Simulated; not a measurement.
# Angle-resolved view of bilayer T-HfS2, part 2 of 3

Wanted: the bands by layer, the work function or ionisation potential, and valence spectra of bilayer T-HfS2.

DFT, PBEsol, plane-wave PAW, default files, scalar-relativistic (the session's first sound run).

So far, gap on the k-mesh (eV): step 2 (relaxation) 1.20.

## 3. Bands by layer

The main run: bands along the zone's path, each state's share in the top and middle regions, the DOS and the planar potential.

Input file input.yaml:

```yaml
crystal:
  lattice:
    - [3.6396641799, 0.0, 0.0]
    - [-1.81983209, 3.1520416411, 0.0]
    - [0.0, 0.0, 23.9143686843]
  atoms:
    - { symbol: S, position: [0.3333333333, 0.6666666667, 0.6762654577] }
    - { symbol: Hf, position: [0.0, 0.0, 0.6169015586] }
    - { symbol: S, position: [0.6666666667, 0.3333333333, 0.5575575791] }
    - { symbol: S, position: [0.3333333333, 0.6666666667, 0.4424424209] }
    - { symbol: Hf, position: [0.0, 0.0, 0.3830984414] }
    - { symbol: S, position: [0.6666666667, 0.3333333333, 0.3237345423] }
kpoints:
  mp_grid: { grid: [12, 12, 1] }
scf:
  occupations: { method: fermi_dirac, width: 0.02 }
  n_extra_bands: 9
hamiltonian:
  xc: pbesol
  pseudopotentials: { kind: paw }
output:
  forces: true
  write_potential: true
  volumetric_format: []
  efg: { contact_densities: true }
  dos:
    projected: true
    de: 0.05
    e_range: [-30, 12]
    method: { smearing: { sigma: 0.12, scheme: gaussian } }
  eigenstates:
    kpoints:
      - [0.33333333, 0.33333333, 0.0]
      - [0.31666667, 0.31666667, 0.0]
      - [0.3, 0.3, 0.0]
      - [0.28333333, 0.28333333, 0.0]
      - [0.26666667, 0.26666667, 0.0]
      - [0.25, 0.25, 0.0]
      # [... 40 more points ...]
      - [0.36666667, 0.26666667, 0.0]
      - [0.35, 0.3, 0.0]
    e_range: [-8.0, 6.0]
    unfold:
      supercell_matrix: [[1, 0, 0], [0, 1, 0], [0, 0, 1]]
      layers:
        axis: 3
        edges: [0.156472, 0.412771, 0.412871, 0.587129, 0.587229, 0.843528]
```

Started as:

```
> dft run input.yaml --threads 4 --pin off --max-ram 10240MiB --backend cpu --events-out ev --progress --plain --runs-dir out
```

Numbers of over 12 decimals in the logs are rounded to 6 here.

The program printed:

```text
[...]
Hf: output.efg is read without spin–orbit coupling, which moves field gradients at and beside such atoms by some per cent and up to a factor of two; PAW files take it under magnetization.noncollinear and magnetization.spin_orbit
[...]
Crystal: 6 atoms, lattice volume = 274.355 Å³
Basis set: ecut = 420 eV, 5275 PW (Γ), exchange–correlation on 50×50×320 points (8 copies of the dense FFT grid, shifted against one another)
Bands: 47, of which v1, the nominal top of the filled ones, is band 38 counted from 1 (37 counted from 0)
Symmetry: 12 space group operations
[...]
k-points: 19 of 144
[...]
SCF iter   1: F=—  HF=-34745.092386 eV  |F-HF|=—  |Δ(HF+E_count)|=         —  Δρ=4.06e-3  dr2=9.25e-2  ethr=1.77e-3  ⟨swp⟩=8.0  Hψ=3803  notcnv=0
[...]
SCF iter   8: F=-34745.074765 eV  HF=-34745.074765 eV  |F-HF|=1.00e-8  |Δ(HF+E_count)|=   8.55e-7  Δρ=1.54e-6  dr2=8.25e-9  ethr=1.32e-10  ⟨swp⟩=18.1  Hψ=7858  notcnv=0
SCF 1 converged in 8 iterations: F = -34745.074765 eV  dr2 = 8.25e-9
[...]
NSCF: frozen V_eff on 48 k-points
SCF converged after 8 iterations
Free energy (F): -34745.074765 eV
[...]
Internal energy: -34745.074765 eV  (E = F + TS)
E sigma→0 (E₀):  -34745.074765 eV
Fermi energy:    1.664615 eV
[...]
--- Forces (eV/Å), atoms counted from 1 ---
  atom   1  S      0.00000000     0.00000000     0.07645241
  atom   2  Hf     0.00000000     0.00000000     0.06239519
  atom   3  S      0.00000000     0.00000000    -0.00461486
  atom   4  S     -0.00000000    -0.00000000     0.00461486
  atom   5  Hf    -0.00000000    -0.00000000    -0.06239519
  atom   6  S     -0.00000000     0.00000000    -0.07645241
  max |Σ_I F_I| component: 3.76e-17 eV/Å
--- PAW observables at the nuclei: V_zz in 10²¹ V/m², potentials from the cell's mean, atoms counted from 1 ---
  atom   1  S  V_zz =    -0.946223   η = 0.0000   by run symmetry: allowed
            electrostatic potential = -1627.440881 V   contact ρ = 19700.406232 e/Å³
  atom   2  Hf V_zz =    -1.764890   η = 0.0000   by run symmetry: allowed
            electrostatic potential = -14164.854340 V   contact ρ = 7519050.512284 e/Å³
  atom   3  S  V_zz =    -0.560655   η = 0.0000   by run symmetry: allowed
            electrostatic potential = -1627.377464 V   contact ρ = 19700.690359 e/Å³
  atom   4  S  V_zz =    -0.560655   η = 0.0000   by run symmetry: allowed
            electrostatic potential = -1627.377464 V   contact ρ = 19700.690359 e/Å³
  atom   5  Hf V_zz =    -1.764890   η = 0.0000   by run symmetry: allowed
            electrostatic potential = -14164.854340 V   contact ρ = 7519050.512284 e/Å³
  atom   6  S  V_zz =    -0.946223   η = 0.0000   by run symmetry: allowed
            electrostatic potential = -1627.440881 V   contact ρ = 19700.406232 e/Å³
--- Band table (eV; the first three rows and the last of 19) ---
  k-point 0: bands = [... 34 lower, 0.9534, 0.9534, 1.0675, 1.0675, 3.0021, 3.0021, 3.0415, 3.0415, ... 5 higher]
  k-point 1: bands = [... 34 lower, 0.5544, 0.7344, 0.8687, 0.9638, 3.0329, 3.0883, 3.2626, 3.3053, ... 5 higher]
  k-point 2: bands = [... 34 lower, 0.3309, 0.3863, 0.4851, 0.9713, 2.8956, 2.9517, 3.8079, 3.8265, ... 5 higher]
  k-point 18: bands = [... 34 lower, -0.9215, -0.6603, -0.6603, -0.5394, 3.6260, 3.7780, 4.5558, 4.5558, ... 5 higher]
```

The job ended after 11 s (4 threads of Intel Xeon 6975P-C (Granite Rapids), shared host; peak memory 0.94 GiB; 39 s of CPU time).

The column dr2 measures how far the density is from self-consistency, as an energy; F and HF (Harris–Foulkes) agree once it is small.

This step gave:

```
free energy                                                         : -34745.0748 eV
Fermi energy                                                        : 1.665 eV
gap on the k-mesh                                                   : 1.207 eV
zero of energy                                                      : valence-band maximum
share of occupied states in no projected shell                      : 0.0048 of the occupied states in the window
ionisation potential, upper face                                    : 6.370 eV
upper vacuum level less the lowest empty level (Kohn–Sham affinity) : 5.163 eV
ionisation potential, lower face                                    : 6.370 eV
```

A(k,E), total over k along the path and E. Zero: valence-band maximum.

Values in eV⁻¹, 12 rows by 16 columns, each cell a mean:
```
0.49 0.84 1.63 1.98 1.76 1.35 0.62 0.95 1.66 1.45 0.78 0.82 0.96 0.79 0.63 0.48
3.01 2.45 1.71 1.59 1.69 0.96 0.44 0.62 1.44 2.46 2.94 2.78 2.67 2.86 3.05 3.07
1.99 2.41 2.82 2.85 2.82 2.79 2.41 2.66 2.42 1.24 0.46 0.31 0.28 0.40 1.32 1.92
0.30 0.34 0.49 0.71 1.00 1.84 2.73 2.30 1.70 1.65 1.54 1.36 1.29 1.53 0.83 0.31
0.16 0.17 0.21 0.30 0.46 0.69 1.23 0.90 0.58 0.47 0.49 0.62 0.68 0.34 0.19 0.16
0.31 0.44 1.16 1.72 2.35 3.57 3.47 3.70 3.06 2.44 1.67 1.25 1.12 0.73 0.41 0.31
3.32 2.80 2.20 2.30 2.50 1.52 1.13 1.21 1.97 1.66 2.34 2.82 2.87 3.11 2.94 3.32
2.27 3.44 3.74 3.15 2.61 2.54 2.86 2.72 2.48 3.31 3.32 3.52 3.77 3.71 3.68 2.30
4.07 2.97 3.05 3.22 2.57 1.96 1.54 1.72 2.28 2.75 2.46 1.66 1.45 1.66 2.25 3.96
1.04 1.34 0.84 0.55 0.76 0.95 1.00 0.98 0.88 0.72 1.17 1.62 1.47 1.58 1.67 1.11
0.15 0.15 0.13 0.12 0.11 0.13 0.14 0.14 0.12 0.12 0.14 0.27 0.46 0.35 0.20 0.15
0.07 0.07 0.06 0.06 0.06 0.06 0.06 0.06 0.06 0.06 0.06 0.07 0.08 0.08 0.07 0.07
```
Columns: k along the path (Å⁻¹) from 0 to 2.72; rows upwards: E (eV) from -7.10 to 5.19.

A(k,E), top over k along the path and E. Zero: valence-band maximum.

Ten even steps from '_' (0.02 eV⁻¹) to '@' (1.85 eV⁻¹), each cell a mean:
```
__....::--====++++==--......--======--..____________....____
......::--==--......__________..........::--======::::......
******++==--====--..__________..::--++##@@@@@@@@@@@@@@%%##**
**++++==--::....--==--......--==++****--::..........::==++**
++++++********++==----========++++::..______________..::==++
......::--==++++##%%@@%%%%%%%%++--....____________..----::..
________________....::--==--::::--====----::::::----..______
________________________....________....::::----::__________
____________________....::......____________________________
____________..::::--++##%%##++----::....____________________
______..::------==++**--::::++++++++==------::::::....______
::----==::..::======--::::::--==::::--++++++++++++====--::::
@@%%**====++++----..............--::..::::------==++****%%@@
--==++####**++==----::------::--==**********######%%%%**==--
::--========++++++**##########**++++++++++========----==--::
%%##++==++******++==--::::::--==++++++==--::::::::----==**%%
==========--::::::::::::::::::::::::----::..______....::====
____....__________....::::::....______..::--::::::----::..__
____________________________________________..::::..________
____________________________________________________________
____________________________________________________________
____________________________________________________________
```
Columns: k along the path (Å⁻¹) from 0 to 2.72; rows upwards: E (eV) from -7.10 to 5.19.

A(k,E), middle over k along the path and E. Zero: valence-band maximum.

Values in eV⁻¹, 12 rows by 16 columns, each cell a mean:
```
0.11 0.18 0.38 0.51 0.48 0.37 0.18 0.27 0.45 0.37 0.18 0.15 0.14 0.13 0.13 0.10
0.59 0.42 0.29 0.35 0.47 0.32 0.15 0.21 0.45 0.61 0.56 0.38 0.29 0.36 0.49 0.60
0.42 0.57 0.72 0.74 0.73 0.77 0.76 0.78 0.60 0.28 0.10 0.07 0.06 0.09 0.33 0.41
0.07 0.09 0.13 0.19 0.26 0.44 0.60 0.53 0.44 0.47 0.46 0.43 0.41 0.48 0.23 0.07
0.05 0.05 0.07 0.10 0.16 0.25 0.50 0.35 0.21 0.16 0.16 0.20 0.22 0.11 0.06 0.05
0.11 0.17 0.46 0.69 0.94 1.49 1.48 1.57 1.24 0.97 0.66 0.49 0.44 0.27 0.15 0.11
1.27 1.10 0.88 0.90 1.00 0.57 0.39 0.43 0.79 0.66 0.91 1.07 1.06 1.17 1.14 1.27
0.78 1.20 1.32 1.13 0.91 0.82 0.90 0.86 0.83 1.17 1.16 1.27 1.40 1.37 1.30 0.79
1.59 1.13 1.13 1.11 0.78 0.56 0.43 0.48 0.66 0.90 0.91 0.64 0.58 0.65 0.88 1.55
0.47 0.60 0.36 0.22 0.30 0.35 0.35 0.35 0.34 0.28 0.46 0.65 0.59 0.64 0.71 0.50
0.06 0.06 0.05 0.04 0.04 0.04 0.05 0.05 0.04 0.04 0.05 0.10 0.18 0.14 0.08 0.06
0.03 0.03 0.02 0.02 0.02 0.02 0.02 0.02 0.02 0.02 0.02 0.03 0.03 0.03 0.03 0.03
```
Columns: k along the path (Å⁻¹) from 0 to 2.72; rows upwards: E (eV) from -7.10 to 5.19.

Peaks of A(k,E) at the labelled points: for each region the eleven nearest the zero at most, each over 6 % of that point's highest, and the highest may be left out; weight and spread sum the levels within three half widths or 0.3 eV, so near peaks share levels. Peaks of the spectral function, the first 40 of 57 rows:

```csv
point,weight on,E (eV),A (1/eV),weight near the peak,rms spread of levels (eV)
K,total,-3.7,6.785,6,0.175
K,total,-1.96,6.442,6,0.162
K,total,-1.76,6.179,6,0.162
K,total,2.64,3.1,2,0.076
K,total,3.58,5.235,4,0.102
K,top,-3.52,1.98,1.795,0.18
K,top,-1.96,2.118,1.892,0.158
K,top,2.64,1.23,0.794,0.076
K,top,3.58,2.093,1.601,0.102
K,middle,-3.72,3.093,2.406,0.146
K,middle,-1.94,2.207,2.212,0.167
K,middle,-1.72,2.349,2.212,0.167
K,middle,2.64,0.638,0.409,0.076
K,middle,3.58,1.047,0.796,0.102
Γ,total,-4.54,1.806,1,0
Γ,total,-3.76,1.986,1,0
Γ,total,-2.78,6.487,4,0.018
Γ,total,-1.32,1.965,1,0
Γ,total,-0.08,7.183,5,0.076
Γ,total,1.96,6.58,4,0.02
Γ,total,2.82,3.366,2,0.054
Γ,top,-4.54,0.572,0.311,0
Γ,top,-3.76,0.749,0.389,0
Γ,top,-2.78,2.225,1.372,0.018
Γ,top,-1.32,0.651,0.335,0
Γ,top,-0.08,2.012,1.396,0.077
Γ,top,1.96,2.604,1.599,0.02
Γ,top,2.8,1.066,0.615,0.054
Γ,middle,-4.54,0.661,0.378,0
Γ,middle,-3.76,0.486,0.222,0
Γ,middle,-2.78,2.034,1.254,0.018
Γ,middle,-1.32,0.662,0.328,0
Γ,middle,-0.08,3.156,2.205,0.075
Γ,middle,1.96,1.365,0.799,0.02
Γ,middle,2.82,1.232,0.769,0.054
M,total,-4.9,3.146,2,0.044
M,total,-3.38,2.247,2,0.23
M,total,-2.4,5.376,5,0.236
M,total,-1.58,2.754,3,0.237
M,total,-1.02,3.928,4,0.263
```

The DOS has structure finer than the step of the table below, so its rows give means over 0.5 eV, whole bins alone (the curve runs from -14.8 to 4.97 eV). Peaks (eV: height): total -11.83: 102; Hf 4f -11.83: 97.6; S 3p -3.53: 5.50, -2.53: 7.58, -2.13: 6.54, -1.23: 5.17; S 3s -11.93: 5.66, -11.23: 7.74; Hf 5d -11.33: 1.18, -2.53: 3.45, 2.17: 3.67, 3.97: 8.67.

* holds the states left over by the projection beside any projected weight of its own. Table of DOS by E, zero at the valence-band maximum; means over each step; values in states/eV/cell:

```
E (eV)    total    Hf 4f     S 3p     S 3s    Hf 5d    Hf 6s   Hf 6p*
 -14.0        0        0        0        0        0        0        0
 -13.5  0.00113        0   1.2e-5   6.7e-4        0   4.4e-4   7.3e-7
 -13.0    0.547  0.00465  0.00904    0.333  0.00300    0.196  0.00140
 -12.5     1.86    0.173   0.0389     1.14   0.0296    0.460   0.0117
 -12.0     41.7     36.9   0.0986     3.80    0.582    0.312   0.0437
 -11.5     24.1     18.0   0.0770     4.82    0.925    0.200   0.0529
 -11.0     3.75    0.842   0.0277     2.57    0.242   0.0317   0.0397
 -10.5   5.4e-4   1.1e-4        0   4.1e-4   8.9e-6   1.7e-6   7.7e-6
 -10.0        0        0        0        0        0        0        0
  -9.5        0        0        0        0        0        0        0
  -9.0        0        0        0        0        0        0        0
  -8.5        0        0        0        0        0        0        0
  -8.0        0        0        0        0        0        0        0
  -7.5        0        0        0        0        0        0        0
  -7.0        0        0        0        0        0        0        0
  -6.5        0        0        0        0        0        0        0
  -6.0        0        0        0        0        0        0        0
  -5.5   1.4e-4        0   8.0e-5        0   3.5e-5   1.9e-5   1.3e-6
  -5.0    0.674   1.2e-4    0.400   0.0109    0.163   0.0928  0.00698
  -4.5     2.80  0.00133     1.74   0.0873    0.623    0.323   0.0305
  -4.0     3.64  0.00226     2.42    0.138    0.751    0.287   0.0443
  -3.5     6.23  0.00240     4.42    0.217     1.28    0.191    0.119
  -3.0     5.01  0.00237     3.49   0.0879     1.24    0.102   0.0937
  -2.5     8.89  0.00416     6.00    0.122     2.56   0.0767    0.130
  -2.0     6.20  0.00484     4.62    0.207     1.21   0.0472    0.120
  -1.5     5.34  0.00800     4.51    0.108    0.567   0.0365    0.116
  -1.0     5.07  0.00885     4.46   0.0644    0.432   0.0123   0.0969
  -0.5     3.11  0.00636     2.83   0.0255    0.193  0.00732   0.0453
   0.0     1.02  0.00247    0.970  0.00442   0.0320   1.9e-4   0.0136
   0.5   1.0e-3        0   9.7e-4        0   1.0e-5        0   1.4e-5
   1.0    0.276        0   0.0546  0.00803    0.192   0.0108   0.0104
   1.5     2.43   4.1e-4    0.510   0.0541     1.69   0.0804    0.102
   2.0     3.81  0.00100    0.656   0.0418     2.89   0.0644    0.160
   2.5     2.97  0.00107    0.524   0.0102     2.27   0.0328    0.123
   3.0     2.69  0.00110    0.665   0.0153     1.86   0.0241    0.130
   3.5     4.45  0.00148    0.922   0.0158     3.27   0.0613    0.182
   4.0     7.17   9.9e-4    0.703   0.0221     5.91    0.341    0.195
   4.5    0.214        0   0.0211  0.00150    0.174   0.0108  0.00736
```

Sums over each group's atoms; a table of it gives point samples, which can step over narrow peaks. Table of DOS of the group by E, zero at the valence-band maximum; 7 of 12 lines; values in states/eV:

```csv
E (eV),layer 2: Hf 4f,other layers: Hf 4f,other layers: S 3p,layer 3: S 3p,layer 1: S 3p,other layers: S 3s,layer 2: Hf 5d
-14,0,0,0,0,0,0,0
-13,0.00128,0.00128,0.00338,0.00123,0.00216,0.149,0.00106
-12,14.2,14.2,0.0550,0.0296,0.0254,2.50,0.362
-11,0.254,0.254,0.00897,0.00482,0.00415,0.829,0.0598
-10,0,0,0,0,0,0,0
-9,0,0,0,0,0,0,0
-8,0,0,0,0,0,0,0
-7,0,0,0,0,0,0,0
-6,0,0,0,0,0,0,0
-5,0,0,0.136,0.0751,0.0610,0.00309,0.0567
-4,0.00117,0.00117,1.11,0.741,0.373,0.0682,0.351
-3,0.00121,0.00121,1.71,0.661,1.05,0.0435,0.586
-2,0.00250,0.00250,2.30,1.12,1.18,0.104,0.593
-1,0.00430,0.00430,2.19,1.10,1.09,0.0305,0.214
0,0.00115,0.00115,0.441,0.217,0.224,0.00180,0.0120
1,0,0,0.00767,0.00344,0.00423,0.00106,0.0267
2,5.3e-4,5.3e-4,0.345,0.167,0.178,0.0218,1.54
3,4.6e-4,4.6e-4,0.290,0.141,0.149,0.00880,0.746
4,5.6e-4,5.6e-4,0.412,0.194,0.218,0.0128,3.93
```

This run's widths, added to any smearing of the DOS itself: Gaussian 0.6 eV, Lorentzian 0.2 eV. Table of intensity by binding energy, zero at the valence-band maximum; values in % of the maximum within 13 eV:

| binding energy (eV) | 21.2 eV | 100 eV | 1486.7 eV | 5414.7 eV |
| --- | --- | --- | --- | --- |
| -1 | 1.23 | 0.154 | 0.0376 | 0.0720 |
| 0 | 12.2 | 1.59 | 0.202 | 0.408 |
| 1 | 48.8 | 5.83 | 0.770 | 1.87 |
| 2 | 75.7 | 7.02 | 1.26 | 4.00 |
| 3 | 75.7 | 6.29 | 1.26 | 4.25 |
| 4 | 46.6 | 4.15 | 0.860 | 3.00 |
| 5 | 12.1 | 1.05 | 0.275 | 0.885 |
| 6 | 1.22 | 0.200 | 0.112 | 0.172 |
| 7 | 0.575 | 0.189 | 0.144 | 0.179 |
| 8 | 0.351 | 0.255 | 0.222 | 0.256 |
| 9 | 0.240 | 0.443 | 0.411 | 0.461 |
| 10 | 0.175 | 1.13 | 1.07 | 1.22 |
| 11 | - | 13.9 | 12.1 | 17.0 |
| 12 | - | 83.2 | 83.1 | 83.5 |
| 13 | - | 3.21 | 2.88 | 3.95 |
| 14 | - | 0.689 | 0.664 | 0.728 |

Maxima picked by a test of local sharpness, so broad peaks and shoulders can be missing; peaks within 0.45 eV of a curve's cut are left out. Valence peaks, by row:

```csv
photon energy (eV),binding energy (eV),height (% of the maximum within 13 eV),main shell,its share (%)
21.2,2.503,100,Hf 5d,54.1
100,11.8,100,Hf 4f,94.79
100,2.403,8.137,S 3p,85.66
1487,11.8,100,Hf 4f,97.79
5415,11.8,100,Hf 4f,89.01
5415,2.503,5.55,Hf 5d,75.86
```

From the valence-band maximum. The planar mean, electrostatic potential by z:

```csv
z (Å),"planar mean, electrostatic potential (eV)"
0.0,6.37
0.5,6.37
1.0,6.37
1.5,6.37
2.0,6.37
2.5,6.37
3.0,6.37
3.5,6.37
4.0,6.37
4.5,6.37
5.0,6.36
5.5,6.34
6.0,6.21
6.5,5.57
7.0,2.36
7.5,-3.64
8.0,-5.78
8.5,-6.69
9.0,-9.49
9.5,-8.77
10.0,-6.21
10.5,-5.29
11.0,-2.02
11.5,4.03
12.0,5.35
12.5,3.27
13.0,-2.97
13.5,-5.57
14.0,-6.40
14.5,-9.22
15.0,-9.19
15.5,-6.38
16.0,-5.56
16.5,-2.91
17.0,3.31
17.5,5.77
18.0,6.25
18.5,6.34
19.0,6.36
19.5,6.37
20.0,6.37
20.5,6.37
21.0,6.37
21.5,6.37
22.0,6.37
22.5,6.37
23.0,6.37
23.5,6.37
```

[end of part 2 of 3]

[Logs are printed without paths, hosts, clocks, repeated set-up lines and the standing remarks that a program may print on its own settings, such as how far it seeks lower states.]

[Hosts, paths, dates, database ids (printed as entryN), source tags and the programs' standing remarks are cut or masked in the printed files.]

[Maps of the electrostatic potential energy from the program leave out the sawtooth potential of an applied field or a dipole correction, so their vacuum need not be flat; work functions include it.]
